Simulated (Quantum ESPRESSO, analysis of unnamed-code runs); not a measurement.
# Vibrations at H_i in MgS (Fm-3m) from displaced atoms (Quantum ESPRESSO)

Aim: the highest vibrational modes at H_i in MgS (Fm-3m), charge +1, from forces under small displacements. Model: a cell of 54 host atoms with 1 H put in.

Calculated with Quantum ESPRESSO 7.5; Quantum ESPRESSO plane-wave DFT, PBEsol, GBRV 1.5 PBEsol potentials; relaxation and finite-displacement force constants of a defect supercell.

### 1. Starting point

The cell holds 55 atoms: 27 Mg, 27 S and 1 H. Its edges and angles: a = 10.987 Å, b = 10.987 Å, c = 10.987 Å, α = 60.0°, β = 60.0°, γ = 60.0°. It derives from MgS. Nearest the centre at fractional (0.417, 0.583, 0.583): H55 at 0.15 Å, S28 at 1.32 Å, Mg35 at 1.32 Å, S34 at 2.87 Å, S16 at 2.87 Å, Mg47 at 2.88 Å, Mg51 at 2.89 Å, Mg29 at 2.90 Å. The cell carries charge +1.

The host's cell was relaxed beforehand at this level; the supercell's shortest repeat is 11.0 Å, and it is sampled at the zone centre.

### 2. Relaxation

Harmonic modes want a structure without forces; the start is slightly displaced and has no symmetry.

File pw.in:

```
&CONTROL
  calculation = 'relax'
  prefix = 'pwscf'
  outdir = './tmp'
  pseudo_dir = './pseudo'
  tprnfor = .true.
  disk_io = 'low'
  nstep = 90
  forc_conv_thr = 0.00047
  etot_conv_thr = 0.0001
/
&SYSTEM
  ibrav = 0
  nat = 55
  ntyp = 3
  ecutwfc = 45
  ecutrho = 360
  nbnd = 224
  occupations = 'smearing'
  smearing = 'fd'
  degauss = 0.00073499
  tot_charge = 1
  nosym = .true.
/
&ELECTRONS
  conv_thr = 6d-08
  electron_maxstep = 100
  mixing_beta = 0.5
/
&IONS
  ion_dynamics = 'bfgs'
/
ATOMIC_SPECIES
Mg    24.3050 mg_pbesol_v1.4.uspp.F.UPF
S     32.0600 s_pbesol_v1.4.uspp.F.UPF
H      1.0080 h_pbesol_v1.4.uspp.F.UPF
CELL_PARAMETERS angstrom
   0.0000000000    7.7690787158    7.7690787158
   7.7690787158    0.0000000000    7.7690787158
   7.7690787158    7.7690787158    0.0000000000
ATOMIC_POSITIONS crystal
Mg     0.0000225679   -0.0005518543    0.0005542294
S      0.1661301885    0.1652885423    0.1663252979
Mg     0.0007605778   -0.0017108961    0.3351603505
S      0.1680830546    0.1659393314    0.4995293652
Mg    -0.0010282437    0.0009717663    0.6658984270
S      0.1642560203    0.1681937801    0.8331486632
Mg    -0.0011874478    0.3309648864   -0.0013023025
S      0.1659319357    0.5012584694    0.1649542996
Mg    -0.0027613716    0.3312355193    0.3357337916
S      0.1672492656    0.4996361702    0.4993237588
Mg     0.0000713052    0.3313727712    0.6656729485
S      0.1676920790    0.4974154556    0.8343562307
Mg     0.0003217671    0.6652181243    0.0013857518
S      0.1669427109    0.8331804346    0.1666038990
Mg     0.0025678908    0.6667222981    0.3309124488
S      0.1691050652    0.8311253753    0.4992208381
Mg     0.0032862455    0.6648521395    0.6672426871
S      0.1684530703    0.8326603621    0.8316908005
Mg     0.3341106215   -0.0009057152    0.0005412277
S      0.5000923013    0.1652698434    0.1693517653
Mg     0.3328128297    0.0007662246    0.3329593147
S      0.5003974380    0.1658904270    0.4984840865
Mg     0.3322935675   -0.0015156101    0.6699175479
S      0.4994682053    0.1633516350    0.8351141244
Mg     0.3349000229    0.3341936014   -0.0017545244
S      0.4986627824    0.5006255968    0.1673721233
Mg     0.3346324255    0.3312078402    0.3349757664
S      0.5025847612    0.4962493627    0.5008190118
Mg     0.3324371804    0.3342072414    0.6654118558
S      0.5021844265    0.4990765116    0.8334003857
Mg     0.3336737744    0.6656700290    0.0009500228
S      0.4995422782    0.8349174095    0.1671139634
Mg     0.3332844561    0.6634560761    0.3340515564
S      0.5008021457    0.8307936696    0.4986099914
Mg     0.3393619470    0.6526088849    0.6823081574
S      0.5012765614    0.8330086479    0.8324533516
Mg     0.6673162984    0.0007066352   -0.0010472278
S      0.8317571187    0.1680900035    0.1662471315
Mg     0.6658654786    0.0013028674    0.3320985954
S      0.8352860447    0.1650860958    0.4999240878
Mg     0.6658953931    0.0005422699    0.6662968235
S      0.8345199399    0.1661806061    0.8299622835
Mg     0.6678531771    0.3287755805    0.0004480627
S      0.8325386016    0.5022987539    0.1658289712
Mg     0.6662625286    0.3361492414    0.3307702568
S      0.8316136040    0.5011908707    0.5015926778
Mg     0.6669401560    0.3351809193    0.6645104206
S      0.8330421841    0.4987595074    0.8335256477
Mg     0.6672511156    0.6685092803   -0.0030513923
S      0.8344274146    0.8322649783    0.1674375201
Mg     0.6664808215    0.6657708565    0.3328884372
S      0.8326738462    0.8334137524    0.4999349479
Mg     0.6688153638    0.6677115095    0.6629601672
S      0.8332893762    0.8340285769    0.8313421191
H      0.4018495175    0.5961374847    0.5841138346
K_POINTS gamma
```

Launch:

```bash
$ OMP_NUM_THREADS=1 mpirun -n 4 pw.x -in pw.in > pw.out
```

What it wrote:

```text
[shortened: banners, details of potentials and solvers, and blank lines are left out]
     gamma-point specific algorithms are used
     one sub-group per band group will be used
     scalapack distributed-memory algorithm (size of sub-group:  2*  2 procs)
     bravais-lattice index     =            0
     lattice parameter (alat)  =      20.7627  a.u.
     unit-cell volume          =    6329.0010 (a.u.)^3
     number of atoms/cell      =           55
     number of atomic types    =            3
     number of electrons       =       432.00
     number of Kohn-Sham states=          224
     kinetic-energy cutoff     =      45.0000  Ry
     charge density cutoff     =     360.0000  Ry
     scf convergence threshold =      6.0E-08
     mixing beta               =       0.5000
     number of iterations used =            8  plain     mixing
     energy convergence thresh.=      1.0E-04
     force convergence thresh. =      4.7E-04
     Exchange-correlation= SLA  PW   PSX  PSC
                           (   1   4  10   8   0   0   0)
     nstep                     =           90
     crystal axes: (cart. coord. in units of alat)
               a(1) = (   0.000000   0.707107   0.707107 )
               a(2) = (   0.707107   0.000000   0.707107 )
               a(3) = (   0.707107   0.707107   0.000000 )
     PseudoPot. # 1 for Mg read from file:
     mg_pbesol_v1.4.uspp.F.UPF
     Pseudo is Ultrasoft, Zval = 10.0
[...]
PseudoPot. # 2 for S  read from file:
     s_pbesol_v1.4.uspp.F.UPF
     Pseudo is Ultrasoft + core correction, Zval =  6.0
[...]
PseudoPot. # 3 for H  read from file:
     h_pbesol_v1.4.uspp.F.UPF
     Pseudo is Ultrasoft, Zval =  1.0
     atomic species   valence    mass     pseudopotential
     Mg               10.00    24.30500     Mg( 1.00)
     S                 6.00    32.06000     S ( 1.00)
     H                 1.00     1.00800     H ( 1.00)
     No symmetry found
     site n.     atom                  positions (alat units)
         1        Mg     tau(   1) = (   0.0000017   0.0004079  -0.0003743  )
         2        S      tau(   2) = (   0.2344864   0.2350815   0.2343484  )
         3        Mg     tau(   3) = (   0.2357844   0.2375320  -0.0006720  )
         4        S      tau(   4) = (   0.4705574   0.4720733   0.2361895  )
[...]
number of k points=     1  Fermi-Dirac smearing, width (Ry)=  0.0007
                       cart. coord. in units 2pi/alat
        k(    1) = (   0.0000000   0.0000000   0.0000000), wk =   2.0000000
     Dense  grid:   365191 G-vectors     FFT dimensions: ( 125, 125, 125)
     Smooth grid:   129154 G-vectors     FFT dimensions: (  90,  90,  90)
     starting charge     424.8929, renormalised to     432.0000
     Self-consistent Calculation
     iteration #  1     ecut=    45.00 Ry     beta= 0.50
     total energy              =   -4032.21527463 Ry
     estimated scf accuracy    <       4.60917844 Ry
     iteration #  2     ecut=    45.00 Ry     beta= 0.50
     total energy              =   -4033.16034832 Ry
     estimated scf accuracy    <       0.32027292 Ry
     iteration #  3     ecut=    45.00 Ry     beta= 0.50
     total energy              =   -4033.20032275 Ry
     estimated scf accuracy    <       0.09755589 Ry
[...]
estimated scf accuracy    <       0.00002438 Ry
     iteration #  8     ecut=    45.00 Ry     beta= 0.50
     total energy              =   -4033.21248486 Ry
     estimated scf accuracy    <       0.00000167 Ry
     iteration #  9     ecut=    45.00 Ry     beta= 0.50
     total energy              =   -4033.21248532 Ry
     estimated scf accuracy    <       0.00000050 Ry
     iteration # 10     ecut=    45.00 Ry     beta= 0.50
     End of self-consistent calculation
          k = 0.0000 0.0000 0.0000 ( 16156 PWs)   bands (ev):
   -69.0258 -68.5868 -68.3414 -68.3320 -68.2477 -68.2153 -68.0279 -67.9993
   -67.9923 -67.9713 -67.9551 -67.9525 -67.9512 -67.9428 -67.9364 -67.9327
   -67.9253 -67.9246 -67.9196 -67.9178 -67.9041 -67.9034 -67.8955 -67.8873
   -67.8813 -67.8721 -67.8642 -36.2669 -35.8816 -35.8772 -35.5933 -35.5220
[...]
the Fermi energy is     7.0176 ev
!    total energy              =   -4033.21248544 Ry
     estimated scf accuracy    <       0.00000004 Ry
     smearing contrib. (-TS)   =       0.00000000 Ry
     internal energy E=F+TS    =   -4033.21248544 Ry
     The total energy is F=E-TS. E is the sum of the following terms:
     one-electron contribution =   -2648.90232474 Ry
     hartree contribution      =    1375.31711923 Ry
     xc contribution           =    -678.76683439 Ry
     ewald contribution        =   -2080.86044554 Ry
     convergence has been achieved in  10 iterations
     Forces acting on atoms (cartesian axes, Ry/au):
     atom    1 type  1   force =    -0.00097611    0.00065223   -0.00118022
     atom    2 type  2   force =     0.00418476   -0.00087133    0.00259259
     atom    3 type  1   force =    -0.00822120   -0.00639899   -0.00055838
     atom    4 type  2   force =     0.00085201   -0.00207930   -0.00088044
[...]
Total force =     0.647269     Total SCF correction =     0.000639
     BFGS Geometry Optimization
     Energy error            =      4.2E-01 Ry
     Gradient error          =      4.5E-01 Ry/Bohr
     number of scf cycles    =   1
     number of bfgs steps    =   0
     energy             new  =   -4033.2124854400 Ry
     new trust radius        =       0.4551111023 bohr
     new conv_thr            =       0.0000000600 Ry
ATOMIC_POSITIONS (crystal)
Mg               0.0000378295       -0.0006475045        0.0005833933
S                0.1660462897        0.1655490307        0.1663498473
Mg               0.0008036194       -0.0017919709        0.3346814526
S                0.1679532393        0.1660091771        0.4995175528
[...]
Self-consistent Calculation
[...]
k = 0.0000 0.0000 0.0000 ( 16156 PWs)   bands (ev):
[...]
the Fermi energy is     8.0386 ev
!    total energy              =   -4033.48229780 Ry
[...]
convergence has been achieved in   7 iterations
     Forces acting on atoms (cartesian axes, Ry/au):
[...]
Total force =     0.001607     Total SCF correction =     0.000025
[...]
number of scf cycles    =  41
     number of bfgs steps    =  40
     energy             old  =   -4033.4822909286 Ry
     energy             new  =   -4033.4822978045 Ry
     CASE: energy            _new < energy            _old
     new trust radius        =       0.0026420335 bohr
[...]
ATOMIC_POSITIONS (crystal)
[...]
Self-consistent Calculation
     iteration #  1     ecut=    45.00 Ry     beta= 0.50
     total energy              =   -4033.48230120 Ry
     estimated scf accuracy    <       0.00000165 Ry
     iteration #  2     ecut=    45.00 Ry     beta= 0.50
     total energy              =   -4033.48230157 Ry
     estimated scf accuracy    <       0.00000074 Ry
     iteration #  3     ecut=    45.00 Ry     beta= 0.50
     total energy              =   -4033.48230170 Ry
     estimated scf accuracy    <       0.00000003 Ry
[...]
estimated scf accuracy    <       0.00000002 Ry
     iteration #  5     ecut=    45.00 Ry     beta= 0.50
     total energy              =   -4033.48230171 Ry
     estimated scf accuracy    <          1.3E-09 Ry
     iteration #  6     ecut=    45.00 Ry     beta= 0.50
     total energy              =   -4033.48230171 Ry
     estimated scf accuracy    <          6.2E-10 Ry
     iteration #  7     ecut=    45.00 Ry     beta= 0.50
     End of self-consistent calculation
          k = 0.0000 0.0000 0.0000 ( 16156 PWs)   bands (ev):
   -68.1317 -68.1310 -68.1229 -68.1227 -68.1187 -68.1181 -68.0425 -68.0351
   -68.0346 -68.0088 -68.0086 -68.0078 -68.0077 -68.0067 -68.0052 -68.0047
   -68.0038 -67.9885 -67.9830 -67.9825 -67.9821 -67.9821 -67.9781 -67.9778
   -67.9595 -67.9590 -67.9232 -35.1130 -35.1122 -35.1040 -35.1032 -35.0925
[...]
the Fermi energy is     8.0388 ev
!    total energy              =   -4033.48230171 Ry
     estimated scf accuracy    <          3.9E-11 Ry
     smearing contrib. (-TS)   =       0.00000000 Ry
     internal energy E=F+TS    =   -4033.48230171 Ry
     The total energy is F=E-TS. E is the sum of the following terms:
     one-electron contribution =   -2647.90383608 Ry
     hartree contribution      =    1375.10079573 Ry
     xc contribution           =    -678.75836984 Ry
     ewald contribution        =   -2081.92089152 Ry
     convergence has been achieved in   7 iterations
     Forces acting on atoms (cartesian axes, Ry/au):
     atom    1 type  1   force =     0.00027835    0.00040180   -0.00001706
     atom    2 type  2   force =     0.00008424   -0.00012700   -0.00002129
     atom    3 type  1   force =    -0.00004657    0.00016837   -0.00003043
     atom    4 type  2   force =     0.00009809    0.00008307   -0.00001318
[...]
Total force =     0.001302     Total SCF correction =     0.000020
     Energy error            =      3.9E-06 Ry
     Gradient error          =      4.1E-04 Ry/Bohr
     bfgs converged in  42 scf cycles and  41 bfgs steps
     (criteria: energy <  1.0E-04 Ry, force <  4.7E-04 Ry/Bohr)
     End of BFGS Geometry Optimization
     Final energy             =   -4033.4823017095 Ry
Begin final coordinates
ATOMIC_POSITIONS (crystal)
Mg              -0.0016237826        0.0012056491        0.0011433812
S                0.1667639577        0.1619828855        0.1714634458
Mg              -0.0000877689       -0.0003352837        0.3339102799
S                0.1666948616        0.1620361625        0.5024111200
[...]
End final coordinates
   JOB DONE.
```

Wall time 55 min (4 MPI ranks of Arm Neoverse N1, shared host); peak memory 2.3 GiB.

Step by step (22 of 42):

| step | energy less that of the first step (eV) |
| --- | --- |
| 0 | 0.0000 |
| 2 | -2.7465 |
| 4 | -3.0791 |
| 6 | -3.3069 |
| 8 | -3.3775 |
| 10 | -3.4690 |
| 12 | -3.5257 |
| 14 | -3.5743 |
| 16 | -3.6087 |
| 18 | -3.6307 |
| 20 | -3.6424 |
| 21 | -3.6473 |
| 23 | -3.6526 |
| 25 | -3.6571 |
| 27 | -3.6604 |
| 29 | -3.6637 |
| 31 | -3.6663 |
| 33 | -3.6682 |
| 35 | -3.6698 |
| 37 | -3.6704 |
| 39 | -3.6709 |
| 41 | -3.6710 |

The atoms that moved most (Å):

| atom | dx | dy | dz | length |
| --- | --- | --- | --- | --- |
| H55 | -0.307 | -0.963 | 0.006 | 1.011 |
| Mg33 | -0.125 | -0.214 | 0.023 | 0.249 |
| Mg35 | 0.214 | -0.002 | 0.060 | 0.223 |
| Mg47 | 0.040 | 0.156 | -0.020 | 0.163 |
| S16 | -0.088 | 0.120 | -0.006 | 0.149 |
| S28 | 0.099 | -0.084 | 0.006 | 0.130 |
| Mg45 | -0.126 | 0.008 | -0.022 | 0.128 |
| S18 | 0.090 | 0.018 | -0.012 | 0.093 |

First to last step the energy falls by 3.671 eV; the largest move, 1.01 Å, is that of H55.

### 3. Displaced atoms

Forces at +u and −u give one row of force constants by a central difference; the threshold is tighter, since small differences of forces are read.

5 atoms, the light atom and those nearest to it (S16, S28, Mg33, Mg35 and H55) are moved by ±0.015 Å along x, y and z, one at a time: 30 runs. The first:

File pw.in:

```
&CONTROL
  calculation = 'scf'
  prefix = 'pwscf'
  outdir = './tmp'
  pseudo_dir = './pseudo'
  tprnfor = .true.
  disk_io = 'low'
/
&SYSTEM
  ibrav = 0
  nat = 55
  ntyp = 3
  ecutwfc = 45
  ecutrho = 360
  nbnd = 224
  occupations = 'smearing'
  smearing = 'fd'
  degauss = 0.00073499
  tot_charge = 1
  nosym = .true.
/
&ELECTRONS
  conv_thr = 1d-09
  electron_maxstep = 100
  mixing_beta = 0.5
  startingpot = 'file'
  startingwfc = 'file'
/
ATOMIC_SPECIES
Mg    24.3050 mg_pbesol_v1.4.uspp.F.UPF
S     32.0600 s_pbesol_v1.4.uspp.F.UPF
H      1.0080 h_pbesol_v1.4.uspp.F.UPF
CELL_PARAMETERS angstrom
   0.0000000000    7.7690787158    7.7690787158
   7.7690787158    0.0000000000    7.7690787158
   7.7690787158    7.7690787158    0.0000000000
ATOMIC_POSITIONS crystal
Mg    -0.0016237826    0.0012056491    0.0011433812
S      0.1667639577    0.1619828855    0.1714634458
[... 9 atom lines left out ...]
S      0.1701755846    0.4984283953    0.8361238488
[... 3 atom lines left out ...]
S      0.1811784494    0.8183071989    0.5025859821
[... 11 atom lines left out ...]
S      0.4911495531    0.5084363995    0.5013894922
[... 5 atom lines left out ...]
S      0.5011315333    0.8294994790    0.5051109088
Mg     0.3293133665    0.6703944982    0.6921269773
[... 19 atom lines left out ...]
H      0.3600667589    0.6387544484    0.5019189055
K_POINTS gamma
```

What it wrote:

```text
[shortened: banners, details of potentials and solvers, and blank lines are left out]
[banner, memory and clock lines left out]
     gamma-point specific algorithms are used
     one sub-group per band group will be used
     bravais-lattice index     =            0
     lattice parameter (alat)  =      20.7627  a.u.
     unit-cell volume          =    6329.0010 (a.u.)^3
     number of atoms/cell      =           55
     number of atomic types    =            3
     number of electrons       =       432.00
     number of Kohn-Sham states=          224
     kinetic-energy cutoff     =      45.0000  Ry
     charge density cutoff     =     360.0000  Ry
     scf convergence threshold =      1.0E-09
     mixing beta               =       0.5000
     number of iterations used =            8  plain     mixing
     Exchange-correlation= SLA  PW   PSX  PSC
                           (   1   4  10   8   0   0   0)
     crystal axes: (cart. coord. in units of alat)
[...]
The initial density is read from file :
     ./tmp/pwscf.save/charge-density
     Self-consistent Calculation
     iteration #  1     ecut=    45.00 Ry     beta= 0.50
     total energy              =   -4033.47848518 Ry
     estimated scf accuracy    <       0.01197407 Ry
     iteration #  2     ecut=    45.00 Ry     beta= 0.50
[...]
total energy              =   -4033.48226980 Ry
     estimated scf accuracy    <          2.3E-09 Ry
     iteration # 10     ecut=    45.00 Ry     beta= 0.50
[...]
k = 0.0000 0.0000 0.0000 ( 16156 PWs)   bands (ev):
   -68.1332 -68.1324 -68.1320 -68.1208 -68.1166 -68.1088 -68.0421 -68.0372
[...]
the Fermi energy is     8.0375 ev
!    total energy              =   -4033.48226980 Ry
     estimated scf accuracy    <          1.7E-10 Ry
[...]
convergence has been achieved in  10 iterations
     Forces acting on atoms (cartesian axes, Ry/au):
     atom    1 type  1   force =     0.00019311    0.00032608   -0.00001763
[...]
Total force =     0.003687     Total SCF correction =     0.000045
```

Elapsed: 93 s, on 4 MPI ranks; peak memory 2.4 GiB.

Force on H55 when it is itself moved (eV/Å):

```
move       Fx       Fy       Fz
  −x   0.1017  -0.0449   0.0044
  +x  -0.1061   0.0389   0.0057
  −y  -0.0422   0.1026   0.0057
  +y   0.0415  -0.1047   0.0044
  −z  -0.0059   0.0025   0.0224
  +z  -0.0046   0.0013  -0.0122
```

The 30 runs took 49 min together.

### 4. The modes

The force constants among the moved atoms are symmetrised, corrected on the diagonal by the sum over all atoms, weighted by the masses and diagonalised.

Frequencies (cm⁻¹): 116, 167, 171, 177, 196, 205, 219, 220, 236, 256, 276, 293, 563, 1064, 1657.

The highest, neighbours within 1.3 cm⁻¹ together:

```csv
mode (cm⁻¹),modes,mostly on,share
1657,1,H55,0.95
1064,1,H55,0.98
563,1,H55,0.97
293,1,2 Mg atoms,0.98
276,1,2 Mg atoms,0.70
256,1,2 Mg atoms,0.80
236,1,2 Mg atoms,0.96
220,2,2 Mg atoms,0.82
```

With one mass changed (modes that lie mostly on that atom and can be followed):

```
atom  new mass (u)  mode (cm⁻¹)  with the new mass (cm⁻¹)  old over new
 H55         2.014         1657                      1199         1.382
 H55         2.014         1064                       759         1.402
 H55         2.014          563                       404         1.393
```

### 5. Results

| Item | Value |
| --- | --- |
| atoms displaced | 5 |
| highest modes | 1657, 1064, 563, 293 cm⁻¹ |
| highest mode lies on | H55, share 0.95 |

**Reading.** The highest mode lies at 1657 cm⁻¹, with a share of 0.95 on H55. In the relaxed cell the nearest neighbours of H55 are S28 at 1.44 Å, S16 at 1.96 Å and Mg35 at 2.12 Å. A mass of 2.01 u on H55 moves the 1657 cm⁻¹ mode to 1199 cm⁻¹, a ratio of 1.382 against 1.414 for the atom alone on a fixed wall. The host's spectrum isn't part of this session; modes inside it are discrete here only because the other atoms are held. The runs told in this session's steps took 1.7 h of wall time together, on 4 MPI ranks. Limits: harmonic modes at zero temperature, one cell at the zone centre, and PBEsol's own bond lengths, which move frequencies by a few per cent; hydrogen in a bridge or a short hydrogen bond is strongly anharmonic, and modes on the outer displaced atoms depend on the cut.

[Logs are printed without paths, hosts, clocks, repeated set-up lines and the standing remarks that a program may print on its own settings, such as how far it seeks lower states.]

[Hosts, paths, dates, database ids (printed as entryN), source tags and the programs' standing remarks are cut or masked in the printed files.]
